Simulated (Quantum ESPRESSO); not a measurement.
# AlAs (F-43m): a volume series of phonon spectra, part 5 of 9

Wanted: mode Grüneisen parameters of AlAs and a free-energy fit over volumes.

Measurements to reproduce:
- heat capacity C_P per formula unit 45.8 J/mol/K and bulk modulus 77 GPa near room temperature (given in “High-Throughput Prediction of Finite-Temperature Properties using the Quasi-Harmonic Approximation”, 2016, arXiv:1603.06924)

Quantum ESPRESSO 7.5; DFT PBE+D3(BJ), scalar-relativistic, plane waves, GBRV ultrasoft pseudopotentials.

So far. Step 4 (Ground state at this cell): On a basis chosen for the relaxed cell the pressure is 0.001 GPa, small enough for phonons. Step 6 (Zone-centre response): The Born charges sum to zero within 0.073 e; the rest is removed before use. Acoustic frequencies in this log differ from zero by the error of the sum rule, which ph.x does not impose.

### Step 7. Forces on a displaced cell

One atom (for the harmonic constants) or a pair of atoms (for the cubic ones) is moved by a few hundredths of an ångström; the forces on all atoms give a column of force constants. The threshold is tight because the forces are small.

System of this step: AlAs. The cell holds 54 atoms: 27 Al and 27 As. Cell: a = 12.028 Å, b = 12.028 Å, c = 12.028 Å, α = 60.0°, β = 60.0°, γ = 60.0°. It derives from AlAs, repeated 3×3×3.

Input file disp-00001.in:

```
&control
   calculation = 'scf'
   prefix = 'x'
   outdir = './tmp'
   pseudo_dir = './pseudo'
   tprnfor = .true.
   disk_io = 'none'
/
&system
   ibrav = 0
   nat = 54
   ntyp = 2
   ecutwfc = 40.0
   ecutrho = 240.0
   occupations = 'fixed'
   nbnd = 110
   vdw_corr = 'grimme-d3'
   dftd3_version = 4
   dftd3_threebody = .false.
/
&electrons
   conv_thr = 1.0d-11
   mixing_beta = 0.7
   electron_maxstep = 100
/
ATOMIC_SPECIES
 Al     26.9815  Al.upf
 As     74.9216  As.upf
CELL_PARAMETERS angstrom
     0.000000000    8.505372099    8.505372099
     8.505372099    0.000000000    8.505372099
     8.505372099    8.505372099    0.000000000
ATOMIC_POSITIONS crystal
 Al     0.001662730   0.000000000   0.000000000
 Al     0.333333333   0.000000000   0.000000000
 Al     0.666666667   0.000000000   0.000000000
 Al     0.000000000   0.333333333   0.000000000
 Al     0.333333333   0.333333333   0.000000000
 Al     0.666666667   0.333333333   0.000000000
 Al     0.000000000   0.666666667   0.000000000
 Al     0.333333333   0.666666667   0.000000000
 Al     0.666666667   0.666666667   0.000000000
 Al     0.000000000   0.000000000   0.333333333
 Al     0.333333333   0.000000000   0.333333333
 Al     0.666666667   0.000000000   0.333333333
 Al     0.000000000   0.333333333   0.333333333
 Al     0.333333333   0.333333333   0.333333333
 Al     0.666666667   0.333333333   0.333333333
 Al     0.000000000   0.666666667   0.333333333
 Al     0.333333333   0.666666667   0.333333333
 Al     0.666666667   0.666666667   0.333333333
 Al     0.000000000   0.000000000   0.666666667
 Al     0.333333333   0.000000000   0.666666667
 Al     0.666666667   0.000000000   0.666666667
 Al     0.000000000   0.333333333   0.666666667
 Al     0.333333333   0.333333333   0.666666667
 Al     0.666666667   0.333333333   0.666666667
 Al     0.000000000   0.666666667   0.666666667
 Al     0.333333333   0.666666667   0.666666667
 Al     0.666666667   0.666666667   0.666666667
 As     0.083333333   0.083333333   0.083333333
 As     0.416666667   0.083333333   0.083333333
 As     0.750000000   0.083333333   0.083333333
 As     0.083333333   0.416666667   0.083333333
 As     0.416666667   0.416666667   0.083333333
 As     0.750000000   0.416666667   0.083333333
 As     0.083333333   0.750000000   0.083333333
 As     0.416666667   0.750000000   0.083333333
 As     0.750000000   0.750000000   0.083333333
 As     0.083333333   0.083333333   0.416666667
 As     0.416666667   0.083333333   0.416666667
 As     0.750000000   0.083333333   0.416666667
 As     0.083333333   0.416666667   0.416666667
 As     0.416666667   0.416666667   0.416666667
 As     0.750000000   0.416666667   0.416666667
 As     0.083333333   0.750000000   0.416666667
 As     0.416666667   0.750000000   0.416666667
 As     0.750000000   0.750000000   0.416666667
 As     0.083333333   0.083333333   0.750000000
 As     0.416666667   0.083333333   0.750000000
 As     0.750000000   0.083333333   0.750000000
 As     0.083333333   0.416666667   0.750000000
 As     0.416666667   0.416666667   0.750000000
 As     0.750000000   0.416666667   0.750000000
 As     0.083333333   0.750000000   0.750000000
 As     0.416666667   0.750000000   0.750000000
 As     0.750000000   0.750000000   0.750000000
K_POINTS automatic
 2 2 2 0 0 0
```

Started as:

```bash
OMP_NUM_THREADS=1 mpirun -n 2 pw.x -nk 2 -in disp-00001.in > disp-00001.out
```

What it wrote:

```text
[banner, memory and clock lines left out]
Program PWSCF v.7.5

     Message from routine setup:
     using ibrav=0 with symmetry is DISCOURAGED, use correct ibrav instead

     G-vector sticks info

     bravais-lattice index     =            0
     lattice parameter (alat)  =      22.7304  a.u.
     unit-cell volume          =    8304.3673 (a.u.)^3
     number of atoms/cell      =           54
     number of atomic types    =            2
     number of electrons       =       216.00
     number of Kohn-Sham states=          110
     kinetic-energy cutoff     =      40.0000  Ry
     charge density cutoff     =     240.0000  Ry
     scf convergence threshold =      1.0E-11
     mixing beta               =       0.7000
     number of iterations used =            8  plain     mixing
     Exchange-correlation= SLA  PW   PBE  PBE
                           (   1   4   3   4   0   0   0)

     celldm(1)=  22.730405  celldm(2)=   0.000000  celldm(3)=   0.000000
     celldm(4)=   0.000000  celldm(5)=   0.000000  celldm(6)=   0.000000

     crystal axes: (cart. coord. in units of alat)
               a(1) = (   0.000000   0.707107   0.707107 )
               a(2) = (   0.707107   0.000000   0.707107 )
               a(3) = (   0.707107   0.707107   0.000000 )

     reciprocal axes: (cart. coord. in units 2 pi/alat)
               b(1) = ( -0.707107  0.707107  0.707107 )
               b(2) = (  0.707107 -0.707107  0.707107 )
               b(3) = (  0.707107  0.707107 -0.707107 )

     PseudoPot. # 1 for Al read from file:
     ./pseudo/Al.upf
     Pseudo is Ultrasoft + core correction, Zval =  3.0
     Using radial grid of  893 points,  3 beta functions with:
                l(1) =   0
                l(2) =   1
                l(3) =   2
     Q(r) pseudized with  8 coefficients,  rinner =    0.900   0.900   0.900
                                                       0.900   0.900

     PseudoPot. # 2 for As read from file:
     ./pseudo/As.upf
     Pseudo is Ultrasoft + core correction, Zval =  5.0
     Using radial grid of  875 points,  6 beta functions with:
                l(1) =   0
                l(2) =   0
                l(3) =   1
                l(4) =   1
                l(5) =   2
                l(6) =   2
     Q(r) pseudized with  8 coefficients,  rinner =    1.300   1.300   1.300
                                                       1.300   1.300

     atomic species   valence    mass     pseudopotential
     Al                3.00    26.98150     Al( 1.00)
     As                5.00    74.92160     As( 1.00)

      2 Sym. Ops. (no inversion) found

   Cartesian axes

     site n.     atom                  positions (alat units)
         1        Al     tau(   1) = (   0.0000000   0.0011757   0.0011757  )
         2        Al     tau(   2) = (   0.0000000   0.2357023   0.2357023  )
         3        Al     tau(   3) = (   0.0000000   0.4714045   0.4714045  )
         4        Al     tau(   4) = (   0.2357023   0.0000000   0.2357023  )
         5        Al     tau(   5) = (   0.2357023   0.2357023   0.4714045  )
         6        Al     tau(   6) = (   0.2357023   0.4714045   0.7071068  )
         7        Al     tau(   7) = (   0.4714045   0.0000000   0.4714045  )
         8        Al     tau(   8) = (   0.4714045   0.2357023   0.7071068  )
         9        Al     tau(   9) = (   0.4714045   0.4714045   0.9428090  )
        10        Al     tau(  10) = (   0.2357023   0.2357023   0.0000000  )
        11        Al     tau(  11) = (   0.2357023   0.4714045   0.2357023  )
        12        Al     tau(  12) = (   0.2357023   0.7071068   0.4714045  )
        13        Al     tau(  13) = (   0.4714045   0.2357023   0.2357023  )
        14        Al     tau(  14) = (   0.4714045   0.4714045   0.4714045  )
        15        Al     tau(  15) = (   0.4714045   0.7071068   0.7071068  )
        16        Al     tau(  16) = (   0.7071068   0.2357023   0.4714045  )
[...]
20        Al     tau(  20) = (   0.4714045   0.7071068   0.2357023  )
        21        Al     tau(  21) = (   0.4714045   0.9428090   0.4714045  )
        22        Al     tau(  22) = (   0.7071068   0.4714045   0.2357023  )
        23        Al     tau(  23) = (   0.7071068   0.7071068   0.4714045  )
        24        Al     tau(  24) = (   0.7071068   0.9428090   0.7071068  )
        25        Al     tau(  25) = (   0.9428090   0.4714045   0.4714045  )
        26        Al     tau(  26) = (   0.9428090   0.7071068   0.7071068  )
        27        Al     tau(  27) = (   0.9428090   0.9428090   0.9428090  )
        28        As     tau(  28) = (   0.1178511   0.1178511   0.1178511  )
        29        As     tau(  29) = (   0.1178511   0.3535534   0.3535534  )
        30        As     tau(  30) = (   0.1178511   0.5892557   0.5892557  )
        31        As     tau(  31) = (   0.3535534   0.1178511   0.3535534  )
        32        As     tau(  32) = (   0.3535534   0.3535534   0.5892557  )
        33        As     tau(  33) = (   0.3535534   0.5892557   0.8249579  )
        34        As     tau(  34) = (   0.5892557   0.1178511   0.5892557  )
        35        As     tau(  35) = (   0.5892557   0.3535534   0.8249579  )
        36        As     tau(  36) = (   0.5892557   0.5892557   1.0606602  )
        37        As     tau(  37) = (   0.3535534   0.3535534   0.1178511  )
        38        As     tau(  38) = (   0.3535534   0.5892557   0.3535534  )
        39        As     tau(  39) = (   0.3535534   0.8249579   0.5892557  )
        40        As     tau(  40) = (   0.5892557   0.3535534   0.3535534  )
        41        As     tau(  41) = (   0.5892557   0.5892557   0.5892557  )
        42        As     tau(  42) = (   0.5892557   0.8249579   0.8249579  )
        43        As     tau(  43) = (   0.8249579   0.3535534   0.5892557  )
[...]
47        As     tau(  47) = (   0.5892557   0.8249579   0.3535534  )
        48        As     tau(  48) = (   0.5892557   1.0606602   0.5892557  )
        49        As     tau(  49) = (   0.8249579   0.5892557   0.3535534  )
        50        As     tau(  50) = (   0.8249579   0.8249579   0.5892557  )
        51        As     tau(  51) = (   0.8249579   1.0606602   0.8249579  )
        52        As     tau(  52) = (   1.0606602   0.5892557   0.5892557  )
        53        As     tau(  53) = (   1.0606602   0.8249579   0.8249579  )
        54        As     tau(  54) = (   1.0606602   1.0606602   1.0606602  )

     DFT-D3 Dispersion Correction (no 3-body):
       Reference C6 values for interpolation:

         atom   Coordination number   C6
         Al         0.000          1081.08
[...]
estimated scf accuracy    <       0.00003287 Ry

     iteration #  8     ecut=    40.00 Ry     beta= 0.70
     Davidson diagonalization with overlap
     ethr =  1.52E-08,  avg # of iterations =  4.0

     total energy              =   -1271.59315629 Ry
     estimated scf accuracy    <       0.00001786 Ry

     iteration #  9     ecut=    40.00 Ry     beta= 0.70
     Davidson diagonalization with overlap
     ethr =  8.27E-09,  avg # of iterations =  2.0

     total energy              =   -1271.59314996 Ry
     estimated scf accuracy    <       0.00001265 Ry

     iteration # 10     ecut=    40.00 Ry     beta= 0.70
     Davidson diagonalization with overlap
     ethr =  5.86E-09,  avg # of iterations =  2.8

     total energy              =   -1271.59315360 Ry
     estimated scf accuracy    <       0.00000005 Ry

     iteration # 11     ecut=    40.00 Ry     beta= 0.70
     Davidson diagonalization with overlap
     ethr =  2.27E-11,  avg # of iterations =  9.2

     total energy              =   -1271.59315406 Ry
     estimated scf accuracy    <       0.00000051 Ry

     iteration # 12     ecut=    40.00 Ry     beta= 0.70
     Davidson diagonalization with overlap
     ethr =  2.27E-11,  avg # of iterations =  3.0

     total energy              =   -1271.59315402 Ry
     estimated scf accuracy    <       0.00000015 Ry

     iteration # 13     ecut=    40.00 Ry     beta= 0.70
     Davidson diagonalization with overlap
     ethr =  2.27E-11,  avg # of iterations =  3.0

     total energy              =   -1271.59315404 Ry
     estimated scf accuracy    <          9.8E-09 Ry

     iteration # 14     ecut=    40.00 Ry     beta= 0.70
     Davidson diagonalization with overlap
     ethr =  4.52E-12,  avg # of iterations =  4.2

     total energy              =   -1271.59315404 Ry
     estimated scf accuracy    <          3.6E-09 Ry

     iteration # 15     ecut=    40.00 Ry     beta= 0.70
     Davidson diagonalization with overlap
     ethr =  1.66E-12,  avg # of iterations =  2.0

     total energy              =   -1271.59315404 Ry
     estimated scf accuracy    <          1.9E-09 Ry

     iteration # 16     ecut=    40.00 Ry     beta= 0.70
     Davidson diagonalization with overlap
     ethr =  8.76E-13,  avg # of iterations =  2.0

     total energy              =   -1271.59315404 Ry
     estimated scf accuracy    <          2.9E-11 Ry

     iteration # 17     ecut=    40.00 Ry     beta= 0.70
     Davidson diagonalization with overlap
     ethr =  1.00E-13,  avg # of iterations =  4.0

     total energy              =   -1271.59315404 Ry
     estimated scf accuracy    <          2.1E-11 Ry

     iteration # 18     ecut=    40.00 Ry     beta= 0.70
     Davidson diagonalization with overlap
     ethr =  1.00E-13,  avg # of iterations =  1.0

     End of self-consistent calculation

          k = 0.0000 0.0000 0.0000 ( 35557 PWs)   bands (ev):

    -7.0234  -6.0879  -6.0806  -6.0794  -6.0794  -6.0794  -6.0794  -6.0782
    -6.0716  -5.7470  -5.7415  -5.7412  -5.7412  -5.7410  -5.7356  -5.2086
    -5.1980  -5.1971  -5.1968  -5.1963  -5.1960  -5.1960  -5.1958  -5.1953
    -5.1950  -5.1941  -5.1831  -0.2346  -0.2317  -0.2305  -0.2288  -0.2284
    -0.2279  -0.2279  -0.2275  -0.2270  -0.2254  -0.2242  -0.2215   0.3361
     0.3386   0.3413   0.3414   0.3414   0.3414   0.3441   0.3466   0.5390
     0.5411   0.5416   0.5416   0.5421   0.5442   1.3113   1.3132   1.3160
     1.3170   1.3174   1.3178   1.3178   1.3182   1.3185   1.3196   1.3225
     1.3242   3.0341   3.0379   3.0379   3.0395   3.0402   3.0402   3.0402
     3.0402   3.0409   3.0424   3.0425   3.0460   3.2901   3.2934   3.2939
     3.2950   3.2957   3.2960   3.2960   3.2964   3.2971   3.2983   3.2988
     3.3022   4.1581   4.1662   4.1668   4.1674   4.1696   4.1698   4.1698
     4.1698   4.1700   4.1701   4.1701   4.1703   4.1725   4.1731   4.1737
     4.1821   4.8365   4.8385   4.8407   6.8318   7.1626

          k =-0.3536-0.3536 0.3536 ( 35510 PWs)   bands (ev):

    -6.7561  -6.7560  -6.1205  -6.1151  -6.1137  -6.1137  -6.1124  -6.1074
    -5.6749  -5.6693  -5.6689  -5.6689  -5.6686  -5.6635  -5.6079  -5.2408
    -5.2342  -5.2333  -5.2332  -5.2322  -5.2279  -5.1990  -5.1959  -5.1956
[...]
4.5698   4.5730   4.5731   4.5765   6.9249   6.9391

          k =-0.7071 0.0000 0.0000 ( 35484 PWs)   bands (ev):

[...]
4.4920   4.4934   4.4935   4.4949   6.2733   7.1136

          k = 0.3536-0.3536-0.3536 ( 35510 PWs)   bands (ev):

[...]
4.5677   4.5714   4.5750   4.5751   6.9217   6.9383

          k =-0.3536-0.3536-0.3536 ( 35510 PWs)   bands (ev):

[...]
4.5710   4.5710   4.5747   4.5787   6.9245   6.9398

          k =-0.0000-0.7071 0.0000 ( 35484 PWs)   bands (ev):

[...]
0.1865   0.1883   0.1891   0.1899   0.1908   0.1916   0.1923   0.1941
     1.5207   1.5229   1.5236   1.5257   1.9013   1.9038   1.9038   1.9063
     2.1106   2.1126   2.1132   2.1149   2.1152   2.1168   2.1171   2.1187
     2.1429   2.1433   2.1438   2.1442   2.6571   2.6586   2.7171   2.7182
     2.7198   2.7205   2.7212   2.7219   2.7236   2.7246   2.8246   2.8252
     3.1490   3.1506   3.1533   3.1541   3.1815   3.1832   3.1849   3.1853
     3.1857   3.1860   3.1880   3.1905   3.5612   3.5658   3.5684   3.5685
     3.5690   3.5690   3.5717   3.5762   4.0476   4.0497   4.0527   4.0549
     4.4896   4.4925   4.4943   4.4975   6.2733   7.1136

     highest occupied, lowest unoccupied level (ev):     4.8407    6.2733

!    total energy              =   -1271.59315404 Ry
     estimated scf accuracy    <          7.6E-12 Ry

     The total energy is the sum of the following terms:
     one-electron contribution =     107.95768693 Ry
     hartree contribution      =      44.33063284 Ry
     xc contribution           =    -969.21195194 Ry
     ewald contribution        =    -453.41751674 Ry
     DFT-D3 Dispersion         =      -1.25200514 Ry

     convergence has been achieved in  18 iterations

     Forces acting on atoms (cartesian axes, Ry/au):

     atom    1 type  1   force =    -0.00020202   -0.00553457   -0.00553457
     atom    2 type  1   force =    -0.00014194    0.00033177    0.00033177
     atom    3 type  1   force =     0.00014617    0.00032666    0.00032666
     atom    4 type  1   force =     0.00024677   -0.00042045    0.00022800
     atom    5 type  1   force =    -0.00000001    0.00009176    0.00009145
     atom    6 type  1   force =    -0.00024677    0.00022499   -0.00042196
     atom    7 type  1   force =     0.00010186   -0.00027640    0.00008282
     atom    8 type  1   force =    -0.00010354    0.00008201   -0.00027800
     atom    9 type  1   force =    -0.00000006    0.00009117    0.00009214
     atom   10 type  1   force =     0.00024677    0.00022800   -0.00042045
     atom   11 type  1   force =    -0.00000001    0.00009145    0.00009176
     atom   12 type  1   force =    -0.00024677   -0.00042196    0.00022499
     atom   13 type  1   force =     0.00009722   -0.00000545   -0.00000545
     atom   14 type  1   force =    -0.00009741   -0.00000598   -0.00000598
     atom   15 type  1   force =     0.00000043    0.00001283    0.00001283
     atom   16 type  1   force =    -0.00000138   -0.00002079   -0.00001976
[...]
atom   47 type  2   force =     0.00003708   -0.00001691   -0.00004894
     atom   48 type  2   force =    -0.00003679   -0.00004857   -0.00001658
     atom   49 type  2   force =    -0.00002820    0.00004852   -0.00002305
     atom   50 type  2   force =    -0.00000021   -0.00001992   -0.00002003
     atom   51 type  2   force =     0.00002801   -0.00002257    0.00004812
     atom   52 type  2   force =    -0.00002589    0.00001112    0.00001112
     atom   53 type  2   force =     0.00002602    0.00001162    0.00001162
     atom   54 type  2   force =     0.00000007   -0.00001187   -0.00001187

     Total force =     0.009669     Total SCF correction =     0.000003
     Message from routine punch:
     Nothing written, as per user request (disk_io='none')
```

Run time: 39 min. Hardware: 2 MPI ranks of Arm Neoverse N1, shared host; 78 min of CPU time.

This step gave:

```yaml
gap_on_the_k_mesh: 1.433 eV
```

Force (size) by element, in eV/Å:

```csv
element,atoms,mean,spread (r.m.s.),least,largest
Al,27,0.013,0.037,0.000,0.201
As,27,0.010,0.025,0.000,0.102
```

The atoms with the largest values:

```csv
atom,"x, y, z (Å)",force (eV/Å)
Al1,"0.00, 0.01, 0.01","-0.005, -0.142, -0.142"
As28,"1.42, 1.42, 1.42","0.053, 0.061, 0.061"
As30,"1.42, 7.09, 7.09","-0.049, 0.058, 0.058"
Al4,"2.84, 0.00, 2.84","0.006, -0.011, 0.006"
Al10,"2.84, 2.84, 0.00","0.006, 0.006, -0.011"
Al6,"2.84, 5.67, 8.51","-0.006, 0.006, -0.011"
Al12,"2.84, 8.51, 5.67","-0.006, -0.011, 0.006"
Al2,"0.00, 2.84, 2.84","-0.004, 0.009, 0.009"
```

At this level the gap is 1.43 eV on the k-mesh of the self-consistent run, which can miss the band edges.

### Step 8. Forces on a displaced cell

One atom (for the harmonic constants) or a pair of atoms (for the cubic ones) is moved by a few hundredths of an ångström; the forces on all atoms give a column of force constants. The threshold is tight because the forces are small.

disp-00002.in, as its differences from disp-00001.in of step 7:

```diff
@@ -33,3 +33,3 @@
 ATOMIC_POSITIONS crystal
- Al     0.001662730   0.000000000   0.000000000
+ Al     0.000000000   0.000000000   0.000000000
  Al     0.333333333   0.000000000   0.000000000
@@ -60,3 +60,3 @@
  Al     0.666666667   0.666666667   0.666666667
- As     0.083333333   0.083333333   0.083333333
+ As     0.084996063   0.083333333   0.083333333
  As     0.416666667   0.083333333   0.083333333
```

Started as:

```bash
OMP_NUM_THREADS=1 mpirun -n 2 pw.x -nk 2 -in disp-00002.in > disp-00002.out
```

What it wrote:

```text
[banner, memory and clock lines left out]
Program PWSCF v.7.5

     Message from routine setup:
     using ibrav=0 with symmetry is DISCOURAGED, use correct ibrav instead

     G-vector sticks info

     bravais-lattice index     =            0
     lattice parameter (alat)  =      22.7304  a.u.
     unit-cell volume          =    8304.3673 (a.u.)^3
     number of atoms/cell      =           54
     number of atomic types    =            2
     number of electrons       =       216.00
[...]
atom    1 type  1   force =     0.00189412    0.00225891    0.00225891
     atom    2 type  1   force =    -0.00207206    0.00238622    0.00238622
     atom    3 type  1   force =     0.00000125   -0.00010958   -0.00010958
[...]
atom   53 type  2   force =    -0.00000006    0.00000137    0.00000137
     atom   54 type  2   force =    -0.00000724   -0.00000002   -0.00000002

     Total force =     0.010114     Total SCF correction =     0.000002
     Message from routine punch:
     Nothing written, as per user request (disk_io='none')
[key lines of the parts left out:]
!    total energy              =   -1271.59314244 Ry
convergence has been achieved in  19 iterations
```

Elapsed: 40 min, on 2 MPI ranks; 80 min of CPU time.

(Part 5 of 9 ends here.)

[Logs are printed without paths, hosts, clocks, repeated set-up lines and the standing remarks that a program may print on its own settings, such as how far it seeks lower states.]

[Hosts, paths, dates, database ids (printed as entryN), source tags and the programs' standing remarks are cut or masked in the printed files.]

[A step with changed settings may run another functional than the one named; its input shows which.]

[Of the runs on displaced cells, only some may be shown.]
